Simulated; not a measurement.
# KMgH3 (Pm-3m): the gap up the ladder of methods, part 2 of 2

Aim: the gap of KMgH3 (Pm-3m) at several levels of theory on one structure, with the time that each takes.

Density functionals, hybrids and G0W0, plane waves, PAW. Known limits of the many-body steps: finite bands, screening cutoff and k mesh; no spin-orbit coupling in G0W0.

So far. Step 5 (DDH-PBE0 on the 4×4×4 mesh): Over mesh and listed points the gap is 4.416 eV, from k = (0.000, 0.500, 0.000) to k = (0.500, 0.500, 0.500). The least direct gap found is 6.723 eV, at k = (0.500, 0.500, 0.500). DDH-PBE0 against PBE: 4.416 − 2.451 = +1.965 eV. The runs also differ in mesh (6×6×6 and 4×4×4), so how much of this comes from the functional alone is not known.

In doubt: masses and optical values from hybrid runs of this build are listed as unsure (step 7), which bears on the screening that GW takes from such a start.

## 7. G0W0@HSE06, 4×4×4 mesh, 418 empty bands, screening to 200 eV

This step: G0W0 on HSE06, plane waves, PAW.

Input file input.yaml:

```yaml
crystal:
  lattice:
    - [4.025, 0.0, 0.0]
    - [0.0, 4.025, 0.0]
    - [0.0, 0.0, 4.025]
  atoms:
    - { symbol: K, position: [0.0, 0.0, 0.0] }
    - { symbol: Mg, position: [0.5, 0.5, 0.5] }
    - { symbol: H, position: [0.0, 0.5, 0.5] }
    - { symbol: H, position: [0.5, 0.0, 0.5] }
    - { symbol: H, position: [0.5, 0.5, 0.0] }
kpoints:
  mp_grid: { grid: [4, 4, 4] }
hamiltonian:
  xc: hse06
scf:
  occupations: { method: fixed }
gw:
  n_empty_bands: 418
  ecut_chi: 200.0
  qp_bands: [v2, c2]
  qp_kpoints: band_edges
  screening: { model: contour_deformation }
```

On the command line:

```
$ dft run input.yaml --threads 3 --pin off --max-ram 64512MiB --backend cuda --events-out ev --progress --plain --runs-dir out --devices 1 --max-vram 24GiB  # rebuilt from the run's record
```

Numbers of over 12 decimals in the logs are rounded to 6 here.

What it wrote:

```text
GPUs: using 1 of 1 available (devices: 1).
[...]
GPU FFT provider: cuFFT
GPU libraries: cuBLAS 13.8.2, cuFFT 12.4.0, cuSOLVER 12.3.4
Crystal: 5 atoms, lattice volume = 65.208 Å³
Basis set: ecut = 420 eV, 1309 PW (Γ)
Bands: 16, of which v1, the nominal top of the filled ones, is band 11 counted from 1 (10 counted from 0)
Symmetry: 48 space group operations
[...]
k-points: 10 of 64
[...]
1    12      9.1586    -4.5180    -3.6770    -8.7958  0.8308     9.7631     9.7594  root
     1    13      9.1586    -4.5180    -3.6770    -8.7958  0.8308     9.7631     9.7594  root
[...]
9    10      0.1041   -14.8677     2.1497   -11.5741  0.7844    -1.0591    -1.0398  root
     9    11      0.1041   -14.8677     2.1497   -11.5741  0.7844    -1.0591    -1.0398  root
     9    12      5.8189    -5.4584    -3.2500    -9.2527  0.8392     6.3654     6.3632  root
     9    13      9.1630    -4.1740    -3.6287    -8.2498  0.8333     9.6121     9.6101  root
[key lines of the parts left out:]
Free energy (F): -3511.903043 eV
Fermi energy:    2.352412 eV
```

The job ended after 18 s (1 × NVIDIA H100 80GB HBM3 (shared by 3 runs) with 3 threads of AMD EPYC 7R13 (Zen 3), shared host; peak memory 1.5 GiB; 24 s of CPU time).

Numbers from this step:

```
bands summed                                    : 429
RPA ε∞ on this mesh (eigenvalues)               : 2.824, 2.824, 2.824
plane waves in the screening matrix             : 437
G0W0 gap over the corrected points              : 5.206 eV
k of the valence top                            : 0, 0, -0.5
k of the conduction bottom                      : -0.5, -0.5, -0.5
starting gap on the mesh                        : 3.467 eV
Z at the valence top                            : 0.8021
Z at the conduction bottom                      : 0.8392
least direct G0W0 gap over the corrected points : 7.403 eV
```

Over 7 of 10 irreducible mesh points the G0W0 gap is 5.206 eV, from k = (0.000, 0.000, -0.500) to k = (-0.500, -0.500, -0.500). The HSE06 gap of this run on the mesh is 3.467 eV. The two states that bound the G0W0 gap lie that far apart at the start, so the correction of the gap is 5.206 − 3.467 = +1.739 eV. G0W0@HSE06 against G0W0@PBE with 429 bands: 5.206 − 4.582 = +0.624 eV, with the same mesh, files and cutoffs, and both edges at the same k points.

## 8. G0W0@r2SCAN, 4×4×4 mesh, 418 empty bands, screening to 200 eV

This step: G0W0 on r2SCAN, plane waves, PAW.

input.yaml: that of step 7 with these lines changed.

```diff
@@ -14,3 +14,3 @@
 hamiltonian:
-  xc: hse06
+  xc: r2scan
 scf:
```

What it wrote:

```text
GPUs: using 1 of 1 available (devices: 1).
[...]
GPU FFT provider: cuFFT
GPU libraries: cuBLAS 13.8.2, cuFFT 12.4.0, cuSOLVER 12.3.4
Crystal: 5 atoms, lattice volume = 65.208 Å³
Basis set: ecut = 500 eV, 1647 PW (Γ), exchange–correlation on 120×120×120 points (64 copies of the dense FFT grid, shifted against one another)
Bands: 16, of which v1, the nominal top of the filled ones, is band 11 counted from 1 (10 counted from 0)
[...]
1    13      9.0178    -4.5921    -3.7649    -9.0790  0.8202     9.7461     9.7398  root
[...]
9    10      0.6720   -14.9580     2.3742   -11.1181  0.7691    -0.8318    -0.7936  root
     9    11      0.6720   -14.9580     2.3742   -11.1181  0.7691    -0.8318    -0.7936  root
     9    12      5.8397    -5.4158    -3.2880    -9.2257  0.8290     6.3640     6.3616  root
     9    13      9.0585    -4.1788    -3.6997    -8.3899  0.8227     9.5731     9.5699  root
[key lines of the parts left out:]
SCF converged after 6 iterations
Free energy (F): -3518.514678 eV
Fermi energy:    2.729329 eV
```

Wall time 11 s (1 × NVIDIA H100 80GB HBM3 (shared by 3 runs) with 3 threads); peak memory 1.5 GiB; 17 s of CPU time.

Numbers from this step:

```yaml
bands_summed: 429
rpa_eps_infinity_on_this_mesh_eigenvalues: 2.949, 2.949, 2.949
plane_waves_in_the_screening_matrix: 437
g0w0_gap_over_the_corrected_points: 5.019 eV
k_of_the_valence_top: 0, 0, -0.5
k_of_the_conduction_bottom: -0.5, -0.5, -0.5
starting_gap_on_the_mesh: 3.110 eV
z_at_the_valence_top: 0.7876
z_at_the_conduction_bottom: 0.8290
least_direct_g0w0_gap_over_the_corrected_points: 7.155 eV
```

Over 7 of 10 irreducible mesh points the G0W0 gap is 5.019 eV, from k = (0.000, 0.000, -0.500) to k = (-0.500, -0.500, -0.500). The r2SCAN gap of this run on the mesh is 3.110 eV. The two states that bound the G0W0 gap lie that far apart at the start, so the correction of the gap is 5.019 − 3.110 = +1.909 eV. G0W0@r2SCAN against G0W0@HSE06 with 429 bands: 5.019 − 5.206 = −0.187 eV. The runs also differ in plane-wave cutoff (420 eV and 500 eV), so how much of this comes from the start alone is not known.

## 9. All levels together

Each gap is the least one over the points named; times are wall times on shared hosts, not benchmarks. A G0W0 time includes the run's own self-consistent start. Runs with listed points see these and the mesh alone, so an edge that moves elsewhere is missed. Rows marked * are further runs, not shown as steps, whose inputs differ from the G0W0 step on the same start in the columns given; solver thresholds can differ too. Symmetry makes (0.000, 0.500, 0.000) and (0.000, 0.000, -0.500) one point. Symmetry makes (0.500, 0.500, 0.500) and (-0.500, -0.500, -0.500) one point.

| level | mesh | files, cutoff | bands summed, screening | points | gap (eV) | valence top | conduction bottom | least direct gap (eV) | time |
| --- | --- | --- | --- | --- | --- | --- | --- | --- | --- |
| LDA | 6×6×6 | soft_2 PAW, 420 eV | - | mesh and listed points | 2.057 | (0.000, 0.500, 0.000) | (0.500, 0.500, 0.500) | 4.217 | 4.9 s |
| PBEsol | 6×6×6 | soft_2 PAW, 420 eV | - | mesh and listed points | 2.245 | (0.000, 0.500, 0.000) | (0.500, 0.500, 0.500) | 4.367 | 5.9 s |
| PBE | 6×6×6 | soft_2 PAW, 420 eV | - | mesh and path | 2.451 | (0.000, 0.500, 0.000) | (0.500, 0.500, 0.500) | 4.502 | 2.2 s |
| DDH-PBE0 | 4×4×4 | soft_2 PAW, 420 eV | - | mesh and listed points | 4.416 | (0.000, 0.500, 0.000) | (0.500, 0.500, 0.500) | 6.723 | 8.7 s |
| G0W0@PBE* | 4×4×4 | soft_2 PAW, 420 eV | 79, 60 eV | 7 of 10 irreducible mesh points | 4.334 | (0.000, 0.000, -0.500) | (-0.500, -0.500, -0.500) | 6.562 | 3.2 s |
| G0W0@PBE* | 4×4×4 | soft_2 PAW, 420 eV | 205, 120 eV | 7 of 10 irreducible mesh points | 4.489 | (0.000, 0.000, -0.500) | (-0.500, -0.500, -0.500) | 6.626 | 5.2 s |
| G0W0@PBE | 4×4×4 | soft_2 PAW, 420 eV | 429, 200 eV | 7 of 10 irreducible mesh points | 4.582 | (0.000, 0.000, -0.500) | (-0.500, -0.500, -0.500) | 6.678 | 7.5 s |
| G0W0@HSE06 | 4×4×4 | soft_2 PAW, 420 eV | 429, 200 eV | 7 of 10 irreducible mesh points | 5.206 | (0.000, 0.000, -0.500) | (-0.500, -0.500, -0.500) | 7.403 | 18 s |
| G0W0@r2SCAN | 4×4×4 | soft_2 PAW, 500 eV | 429, 200 eV | 7 of 10 irreducible mesh points | 5.019 | (0.000, 0.000, -0.500) | (-0.500, -0.500, -0.500) | 7.155 | 11 s |

## 10. Outcome

```json
{"LDA, over mesh and listed points": "2.057 eV", "PBEsol, over mesh and listed points": "2.245 eV", "PBE, over mesh and path": "2.451 eV", "DDH-PBE0, over mesh and listed points": "4.416 eV", "G0W0@PBE (429 bands, 4×4×4), over 7 of 10 irreducible mesh points": "4.582 eV", "G0W0@HSE06, over 7 of 10 irreducible mesh points": "5.206 eV", "G0W0@r2SCAN, over 7 of 10 irreducible mesh points": "5.019 eV", "known limits": "finite bands, screening cutoff and k mesh; no spin-orbit coupling in G0W0"}
```

**Reading.** The rows run from 2.057 eV (LDA) to 5.206 eV (G0W0@HSE06). They differ in mesh, plane-wave cutoff, bands and screening cutoff of G0W0 and the points over which the gap was sought as well as in level, so only pairs that share these are like for like. PBEsol against LDA: 2.245 − 2.057 = +0.188 eV, with the same mesh, files and cutoff, and both edges at the same k points. PBE against PBEsol: 2.451 − 2.245 = +0.206 eV, with the same mesh, files and cutoff, and both edges at the same k points. G0W0@HSE06 against G0W0@PBE with 429 bands: 5.206 − 4.582 = +0.624 eV, with the same mesh, files and cutoffs, and both edges at the same k points. The dielectric-dependent hybrid took 0.282 of exact exchange, against 0.25 in PBE0. G0W0@PBE (429 bands, 4×4×4) moves the gap of its own start on the mesh by 4.582 − 2.451 = +2.131 eV, between the same two levels. Both edges that PBE shows over mesh and path lie at k points where levels were corrected. Levels at other points were not corrected, so a lower G0W0 gap elsewhere in the zone is not ruled out. G0W0@HSE06 moves the gap of its own start on the mesh by 5.206 − 3.467 = +1.739 eV, between the same two levels. No HSE06 run over points off the mesh is shown, so for G0W0@HSE06 the gap over the whole zone is not known. G0W0@r2SCAN moves the gap of its own start on the mesh by 5.019 − 3.110 = +1.909 eV, between the same two levels. No r2SCAN run over points off the mesh is shown, so for G0W0@r2SCAN the gap over the whole zone is not known. For G0W0@PBE: from 79 bands and 60 eV to 429 bands and 200 eV the gap moves by 4.582 − 4.334 = +0.248 eV (rung by rung 4.334, 4.489, 4.582 eV); bands and screening cutoff rise together, so their parts are not told apart. A line in one over the bands through the two highest rungs gives 4.582 + (4.582 − 4.489) × 205 / (429 − 205) = 4.667 eV, and through the pair below 4.489 + (4.489 − 4.334) × 79 / (205 − 79) = 4.586 eV. The two differ by 0.081 eV, not under the 0.030 eV asked, so the law does not hold well over these rungs and the limit is not known. The other G0W0 rows are shown at one basis each (429 bands), so their distance from the limit is not known here. The G0W0 runs are scalar-relativistic. This is the ideal cubic cell; tilts or off-centring, which many perovskites show locally, are not in it. No pair of G0W0 runs that differ in the mesh alone is shown (4×4×4 is a supercell whose nearest images lie 16 Å apart), so the error from the mesh is not known here. G0W0@PBE runs of this series with other atomic data on the same mesh, not shown as steps, give 4.603 eV (hard PAW, 800 eV, 631 bands, screening to 260 eV); where bands and cutoffs differ too, the part of the files is not isolated.

[Paths, hosts, dates, memory and timing lines, banners, echoed tables and standing remarks are left out of the program output.]

[Logs are printed without paths, hosts, clocks, repeated set-up lines and the standing remarks that a program may print on its own settings, such as how far it seeks lower states.]

[Runs of the session that timed out or met a known fault of the program may be left out.]

[Cells called generated may have been cut or substituted from an entry of the Crystallography Open Database or the Materials Project.]

[Hosts, paths, dates, database ids (printed as entryN), source tags and the programs' standing remarks are cut or masked in the printed files.]

[Where an RPA ε∞ is given, it is that of the G0W0 mesh and is not shown converged in it. Names of k-points follow the symmetry that the program found, which can be lower than the space group named. Band edges on a path are those of the sampled points; other points can move an edge, and change direct to indirect where valleys lie close.]

[Hybrid gaps are those of their k-mesh and are not shown converged in it.]
